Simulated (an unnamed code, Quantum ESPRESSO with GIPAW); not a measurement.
## Geometry and NMR shieldings of CaF2

Shieldings are sensitive to bond lengths. How much do they change when the atoms of CaF2 are relaxed?

Method: DFT, PBEsol, plane-wave PAW (pslibrary 1.0.0 recipes), relaxation, in Quantum ESPRESSO with GIPAW 8.0dev (patched build).

### 1. The starting structure

Symmetry: Pmc2_1, No. 26, orthorhombic system. Conventional cell: a = 3.533 Å, b = 4.167 Å, c = 5.978 Å, α = 90.00°, β = 90.00°, γ = 90.00°. Nearest to Ca lie 7 F at 2.22 to 2.44 Å. Nearest to F lie 4 Ca at 2.42 to 2.44 Å. Nearest to F lie 3 Ca at 2.22 to 2.31 Å. Farther neighbours and most contacts between anions are not listed.

### 2. Relaxation

The atoms that the input leaves free are moved downhill until their forces fall under the threshold; the cell stays fixed.

File relax.in:

```
&control
  calculation = 'relax'
  prefix = 'x'
  outdir = './tmp/'
  pseudo_dir = './'
  nstep = 50
  forc_conv_thr = 6.0d-04
  etot_conv_thr = 1.0d-05
/
&system
  ibrav = 0
  nat = 6
  ntyp = 2
  ecutwfc = 50
  ecutrho = 330
  nbnd = 24
/
&electrons
  conv_thr = 1.0d-08
  mixing_beta = 0.7
  electron_maxstep = 100
/
&ions
/
ATOMIC_SPECIES
  Ca 40.078 Ca.pbesol-spn-kjpaw_psl.1.0.0-gipaw.UPF
  F 18.998 F.pbesol-n-kjpaw_psl.1.0.0-gipaw.UPF
CELL_PARAMETERS angstrom
  3.53250200 0.00000000 0.00000000
  0.00000000 4.16743900 0.00000000
  0.00000000 0.00000000 5.97777800
ATOMIC_POSITIONS crystal
  Ca 0.00000000 0.85503300 0.20191100
  Ca 0.00000000 0.14496700 0.70191100
  F 0.50000000 0.91036500 0.48008100
  F 0.00000000 0.36682000 0.35100800
  F 0.00000000 0.63318000 0.85100800
  F 0.50000000 0.08963500 0.98008100
K_POINTS automatic
  4 3 3 1 1 1
```

On the command line:

```bash
mpirun -np 4 pw.x -nk 4 -in relax.in > relax.out
```

Output:

```text
using ibrav=0 with symmetry is DISCOURAGED, use correct ibrav instead

     bravais-lattice index     =            0
     lattice parameter (alat)  =       6.6755  a.u.
     unit-cell volume          =     593.8654 (a.u.)^3
     number of atoms/cell      =            6
     number of atomic types    =            2
     number of electrons       =        48.00
     number of Kohn-Sham states=           24
     kinetic-energy cutoff     =      50.0000  Ry
     charge density cutoff     =     330.0000  Ry
     scf convergence threshold =      1.0E-08
     mixing beta               =       0.7000
     number of iterations used =            8  plain     mixing
     energy convergence thresh.=      1.0E-05
     force convergence thresh. =      6.0E-04
     Exchange-correlation= SLA-PW-PSX-PSC
                           (   1   4  10   8   0   0   0)
     nstep                     =           50

     celldm(1)=   6.675461  celldm(2)=   0.000000  celldm(3)=   0.000000
     celldm(4)=   0.000000  celldm(5)=   0.000000  celldm(6)=   0.000000

     crystal axes: (cart. coord. in units of alat)
               a(1) = (   1.000000   0.000000   0.000000 )
               a(2) = (   0.000000   1.179741   0.000000 )
               a(3) = (   0.000000   0.000000   1.692222 )

     reciprocal axes: (cart. coord. in units 2 pi/alat)
               b(1) = (  1.000000  0.000000  0.000000 )
               b(2) = (  0.000000  0.847643  0.000000 )
               b(3) = (  0.000000  0.000000  0.590939 )

     PseudoPot. # 1 for Ca read from file:
     ./Ca.pbesol-spn-kjpaw_psl.1.0.0-gipaw.UPF

     PseudoPot. # 2 for F  read from file:
     ./F.pbesol-n-kjpaw_psl.1.0.0-gipaw.UPF

     atomic species   valence    mass     pseudopotential
     Ca               10.00    40.07800     Ca( 1.00)
     F                 7.00    18.99800     F ( 1.00)

      4 Sym. Ops. (no inversion) found ( 2 have fractional translation)

   Cartesian axes

     site n.     atom                  positions (alat units)
         1        Ca     tau(   1) = (   0.0000000   1.0087179   0.3416783  )
         2        Ca     tau(   2) = (   0.0000000   0.1710236   1.1877893  )
         3        F      tau(   3) = (   0.5000000   1.0739953   0.8124037  )
         4        F      tau(   4) = (   0.0000000   0.4327528   0.5939835  )
         5        F      tau(   5) = (   0.0000000   0.7469887   1.4400946  )
         6        F      tau(   6) = (   0.5000000   0.1057461   1.6585147  )

     number of k points=     8
                       cart. coord. in units 2pi/alat
        k(    1) = (   0.1250000   0.1412739   0.0984898), wk =   0.4444444
        k(    2) = (   0.1250000   0.1412739  -0.2954695), wk =   0.2222222
        k(    3) = (   0.1250000  -0.4238217   0.0984898), wk =   0.2222222
        k(    4) = (   0.1250000  -0.4238217  -0.2954695), wk =   0.1111111
        k(    5) = (   0.3750000   0.1412739   0.0984898), wk =   0.4444444
        k(    6) = (   0.3750000   0.1412739  -0.2954695), wk =   0.2222222
        k(    7) = (   0.3750000  -0.4238217   0.0984898), wk =   0.2222222
        k(    8) = (   0.3750000  -0.4238217  -0.2954695), wk =   0.1111111

     Dense  grid:    60107 G-vectors     FFT dimensions: (  40,  45,  72)

     Smooth grid:    28371 G-vectors     FFT dimensions: (  32,  36,  54)

     Check: negative core charge=   -0.000003

     Initial potential from superposition of free atoms

     starting charge      47.9908, renormalised to      48.0000
     Starting wfcs are   32 randomized atomic wfcs

     Self-consistent Calculation

     iteration #  1     ecut=    50.00 Ry     beta= 0.70
     Davidson diagonalization with overlap
     ethr =  1.00E-02,  avg # of iterations =  1.1

     total energy              =    -499.06154133 Ry
     estimated scf accuracy    <       0.88507924 Ry

     iteration #  2     ecut=    50.00 Ry     beta= 0.70
     Davidson diagonalization with overlap
     ethr =  1.84E-03,  avg # of iterations =  6.8

     total energy              =    -499.42167402 Ry
     estimated scf accuracy    <       1.29331887 Ry

     iteration #  3     ecut=    50.00 Ry     beta= 0.70
     Davidson diagonalization with overlap
     ethr =  1.84E-03,  avg # of iterations =  2.0

     total energy              =    -499.54041199 Ry
     estimated scf accuracy    <       0.10105320 Ry

     iteration #  4     ecut=    50.00 Ry     beta= 0.70
     Davidson diagonalization with overlap
     ethr =  2.11E-04,  avg # of iterations =  6.0

     total energy              =    -499.66292287 Ry
     estimated scf accuracy    <       0.09458585 Ry

     iteration #  5     ecut=    50.00 Ry     beta= 0.70
     Davidson diagonalization with overlap
     ethr =  1.97E-04,  avg # of iterations =  1.2

     total energy              =    -499.65602755 Ry
     estimated scf accuracy    <       0.03806012 Ry

     iteration #  6     ecut=    50.00 Ry     beta= 0.70
     Davidson diagonalization with overlap
     ethr =  7.93E-05,  avg # of iterations =  2.0

     total energy              =    -499.65503327 Ry
     estimated scf accuracy    <       0.01263503 Ry

     iteration #  7     ecut=    50.00 Ry     beta= 0.70
     Davidson diagonalization with overlap
     ethr =  2.63E-05,  avg # of iterations =  5.4

[...]
Diagonalizing with lowered threshold

[...]
End of self-consistent calculation
     [one-electron energies left out]

!    total energy              =    -499.66011032 Ry
     total all-electron energy =     -3515.985468 Ry
[...]
The total energy is the sum of the following terms:
     one-electron contribution =    -145.03146624 Ry
     hartree contribution      =      97.95385005 Ry
     xc contribution           =     -62.08313294 Ry
     ewald contribution        =    -230.85053640 Ry
     one-center paw contrib.   =    -159.64882479 Ry

     convergence has been achieved in   9 iterations

     Forces acting on atoms (cartesian axes, Ry/au):

[...]
Total force =     0.001221     Total SCF correction =     0.000026
     Energy error            =      2.6E-06 Ry
     Gradient error          =      6.7E-04 Ry/Bohr

     number of scf cycles    =  11
     number of bfgs steps    =  10

     energy             old  =    -499.6601077503 Ry
     energy             new  =    -499.6601103195 Ry

     CASE: energy            _new < energy            _old

     new trust radius        =       0.0026920345 bohr
     new conv_thr            =            1.0E-10 Ry

ATOMIC_POSITIONS (crystal)
[...]
XML data file
     NEW-OLD atomic charge density approx. for the potential

     Check: negative core charge=   -0.000003

     Self-consistent Calculation

[...]
Threshold (ethr) on eigenvalues was too large:
     Diagonalizing with lowered threshold

[...]
End of self-consistent calculation
     [one-electron energies left out]

!    total energy              =    -499.66011351 Ry
     total all-electron energy =     -3515.985471 Ry
[...]
The total energy is the sum of the following terms:
     one-electron contribution =    -145.00911177 Ry
     hartree contribution      =      97.94160809 Ry
     xc contribution           =     -62.08287967 Ry
     ewald contribution        =    -230.86091106 Ry
     one-center paw contrib.   =    -159.64881910 Ry

     convergence has been achieved in   8 iterations

     Forces acting on atoms (cartesian axes, Ry/au):

[...]
Total force =     0.001189     Total SCF correction =     0.000019
     Energy error            =      3.2E-06 Ry
     Gradient error          =      6.3E-04 Ry/Bohr

     number of scf cycles    =  12
     number of bfgs steps    =  11

     energy             old  =    -499.6601103195 Ry
     energy             new  =    -499.6601135132 Ry

     CASE: energy            _new < energy            _old

     new trust radius        =       0.0039046812 bohr
     new conv_thr            =            1.0E-10 Ry

ATOMIC_POSITIONS (crystal)
[...]
XML data file
     NEW-OLD atomic charge density approx. for the potential

     Check: negative core charge=   -0.000003

     Self-consistent Calculation

[...]
Threshold (ethr) on eigenvalues was too large:
     Diagonalizing with lowered threshold

[...]
total energy              =    -499.66011732 Ry
[...]
iteration #  5     ecut=    50.00 Ry     beta= 0.70
     Davidson diagonalization with overlap
     ethr =  5.85E-12,  avg # of iterations =  8.2

     total energy              =    -499.66011732 Ry
     estimated scf accuracy    <          3.8E-09 Ry

     iteration #  6     ecut=    50.00 Ry     beta= 0.70
     Davidson diagonalization with overlap
     ethr =  5.85E-12,  avg # of iterations =  1.4

     total energy              =    -499.66011732 Ry
     estimated scf accuracy    <          1.2E-09 Ry

     iteration #  7     ecut=    50.00 Ry     beta= 0.70
     Davidson diagonalization with overlap
     ethr =  2.60E-12,  avg # of iterations =  6.5

     total energy              =    -499.66011732 Ry
     estimated scf accuracy    <          1.5E-09 Ry

     iteration #  8     ecut=    50.00 Ry     beta= 0.70
     Davidson diagonalization with overlap
     ethr =  2.60E-12,  avg # of iterations =  1.0

     total energy              =    -499.66011732 Ry
     estimated scf accuracy    <          6.6E-10 Ry

     iteration #  9     ecut=    50.00 Ry     beta= 0.70
     Davidson diagonalization with overlap
     ethr =  1.37E-12,  avg # of iterations =  3.0

     End of self-consistent calculation
     [one-electron energies left out]

!    total energy              =    -499.66011732 Ry
     total all-electron energy =     -3515.985475 Ry
     estimated scf accuracy    <          5.2E-11 Ry

     The total energy is the sum of the following terms:
     one-electron contribution =    -145.00694084 Ry
     hartree contribution      =      97.93903047 Ry
     xc contribution           =     -62.08274570 Ry
     ewald contribution        =    -230.86064619 Ry
     one-center paw contrib.   =    -159.64881507 Ry

     convergence has been achieved in   9 iterations

     Forces acting on atoms (cartesian axes, Ry/au):

[...]
atom    2 type  1   force =     0.00000000   -0.00043793   -0.00021801
     atom    3 type  2   force =     0.00000000    0.00032008    0.00005171
     atom    4 type  2   force =     0.00000000   -0.00033928    0.00016630
     atom    5 type  2   force =     0.00000000    0.00033928    0.00016630
     atom    6 type  2   force =     0.00000000   -0.00032008    0.00005171

     Total force =     0.000987     Total SCF correction =     0.000039
     Energy error            =      3.8E-06 Ry
     Gradient error          =      4.4E-04 Ry/Bohr

     bfgs converged in  13 scf cycles and  12 bfgs steps
     (criteria: energy <  1.0E-05 Ry, force <  6.0E-04 Ry/Bohr)

     End of BFGS Geometry Optimization

     Final energy             =    -499.6601173212 Ry

     File ./tmp/x.bfgs deleted, as requested
Begin final coordinates

ATOMIC_POSITIONS (crystal)
[...]
Ca               0.0000000000        0.1437566080        0.7026406631
F                0.5000000000        0.9182351367        0.4785282723
F                0.0000000000        0.3683889443        0.3518310646
F               -0.0000000000        0.6316110557        0.8518310646
F                0.5000000000        0.0817648633        0.9785282723
End final coordinates

     XML data file, charge density, pseudopotentials, collected wavefunctions

   JOB DONE.
```

Run time: 2 min. Hardware: 4 MPI ranks of Arm Neoverse V1, shared host; peak memory 0.6 GiB; 8.1 min of CPU time.

Relaxation path:

```csv
step,energy less that of the first step (eV),largest force (eV/Å)
1,0.0000,0.1112
2,-0.0006,0.1015
3,-0.0012,0.0908
4,-0.0019,0.0758
5,-0.0027,0.0540
6,-0.0033,0.0372
7,-0.0035,0.0448
8,-0.0036,0.0412
9,-0.0038,0.0258
10,-0.0039,0.0191
11,-0.0039,0.0206
12,-0.0039,0.0189
13,-0.0040,0.0126
```

The atoms that moved most (Å):

| atom | dx | dy | dz | length |
| --- | --- | --- | --- | --- |
| F6 | 0.000 | -0.033 | -0.009 | 0.034 |
| F3 | 0.000 | 0.033 | -0.009 | 0.034 |
| F4 | 0.000 | 0.007 | 0.005 | 0.008 |
| F5 | 0.000 | -0.007 | 0.005 | 0.008 |
| Ca2 | 0.000 | -0.005 | 0.004 | 0.007 |
| Ca1 | 0.000 | 0.005 | 0.004 | 0.007 |

Final coordinates:

```xyz
6
Lattice="3.5325 0.0000 0.0000 0.0000 4.1674 0.0000 0.0000 0.0000 5.9778" Properties=species:S:1:pos:R:3 pbc="T T T"
Ca    0.0000    3.5683    1.2113
Ca    0.0000    0.5991    4.2002
F     1.7663    3.8267    2.8605
F     0.0000    1.5352    2.1032
F     0.0000    2.6322    5.0921
F     1.7663    0.3408    5.8494
```

The relaxation ends 0.7 meV an atom lower, with a largest force of 0.013 eV/Å.

### 3. Shieldings on the relaxed structure

The current that a uniform magnetic field induces gives the shielding at each nucleus.

pw.x and gipaw.x (a patched development version of Quantum ESPRESSO), PBEsol, 55 Ry, mesh 5×4×3.

File nmr.in:

```
&inputgipaw
  job = 'nmr'
  prefix = 'x'
  tmp_dir = './tmp/'
  restart_mode = 'from_scratch'
  verbosity = 'low'
  q_gipaw = 0.01
  spline_ps = .true.
  conv_threshold = 1.0d-11
  use_nmr_macroscopic_shape = .false.
  pawproj(1) = .true.
  pawproj(2) = .true.
/
```

On the command line:

```bash
mpirun -np 4 gipaw.x -in nmr.in > nmr.out
```

Output:

```text
[banner, memory and clock lines left out]
[a note of our patched build left out]

     Parallelizing q-star over 1 images

     IMPORTANT: XC functional enforced from input :
     Exchange-correlation= PBESOL
                           (   1   4  10   8   0   0   0)
     Any further DFT definition will be discarded
     Please, verify this is what you really want

     Check: negative core charge=   -0.000003
[...]
projs nearly linearly dependent: l=0  n1,n2= 1, 2  s=  0.99168239
[...]
alpha_pv=     73.0762 eV

     spline_ps is .false., expect some extrapolation errors

     q-space interpolation up to    66.00 Rydberg

     GIPAW job: nmr
     NMR macroscopic correction: no
[...]
Computing the magnetic susceptibility     isolve=0    ethr=  0.1000E-10
     Starting from scratch
     k-point #    1 of    12      pool #  1    cpu time:       0.9
[...]
End of magnetic susceptibility calculation

     f-sum rule (1st term):
           -43.5933          0.0000          0.0000
[...]
Atom  5  F   pos: (  0.000000  0.745138  1.441487)  para_lq sigma:        -318.69
[...]
Atom  6  F   pos: (  0.500000  0.096461  1.655887)  para_lq sigma:        -319.79
[...]
Total NMR chemical shifts in ppm: ---------------------------------------
     (adopting the Simpson convention for anisotropy and asymmetry)-----------

     Atom  1  Ca  pos: (  0.000000  1.010146  0.342913)  Total sigma:        1107.05
[...]
Ca      1    anisotropy:    -45.83    eta:    0.5403
[...]
Atom  2  Ca  pos: (  0.000000  0.169596  1.189024)  Total sigma:        1107.05
[...]
Atom  3  F   pos: (  0.500000  1.083280  0.809776)  Total sigma:         205.61
[...]
F       3    anisotropy:   -151.05    eta:    0.4053
[...]
Atom  4  F   pos: (  0.000000  0.434604  0.595376)  Total sigma:         166.01
[...]
F       4    anisotropy:    190.95    eta:    0.4078
[...]
Atom  5  F   pos: (  0.000000  0.745138  1.441487)  Total sigma:         166.01
[...]
Atom  6  F   pos: (  0.500000  0.096461  1.655887)  Total sigma:         205.61
[...]
```

The job ended after 2.4 min (4 MPI ranks; peak memory 0.36 GiB; 9.5 min of CPU time).

Before and after:

```csv
site,atom no.,mean bond before (Å),after (Å),σ_iso before (ppm),after (ppm)
Ca,1,2.361,2.358,1107.6,1107.0
F(1),3,2.426,2.419,207.2,205.6
F(2),4,2.275,2.277,165.3,166.0
```

### 4. Results

| Item | Value |
| --- | --- |
| σ_iso of Ca | 1107 ppm |
| σ_iso of F(1) | 205.6 ppm |
| σ_iso of F(2) | 166.0 ppm |

In words: The largest change of shielding is -1.6 ppm, on F(1). The largest move of an atom is 0.034 Å in the cell's frame. Semilocal functionals place the empty 3d states of Ca too low, which is known to deshield neighbouring F too much. This build of gipaw.x prints that it is not audited and that its numbers are no references by themselves. The session's other runs are not shown; 0 of its 14 runs failed.

[Banner, clock, file and message-heading lines were taken out of the pw.x and gipaw.x logs.]

[Logs are printed without paths, hosts, clocks, repeated set-up lines and the standing remarks that a program may print on its own settings, such as how far it seeks lower states.]

[Hosts, paths, dates, database ids (printed as entryN), source tags and the programs' standing remarks are cut or masked in the printed files.]
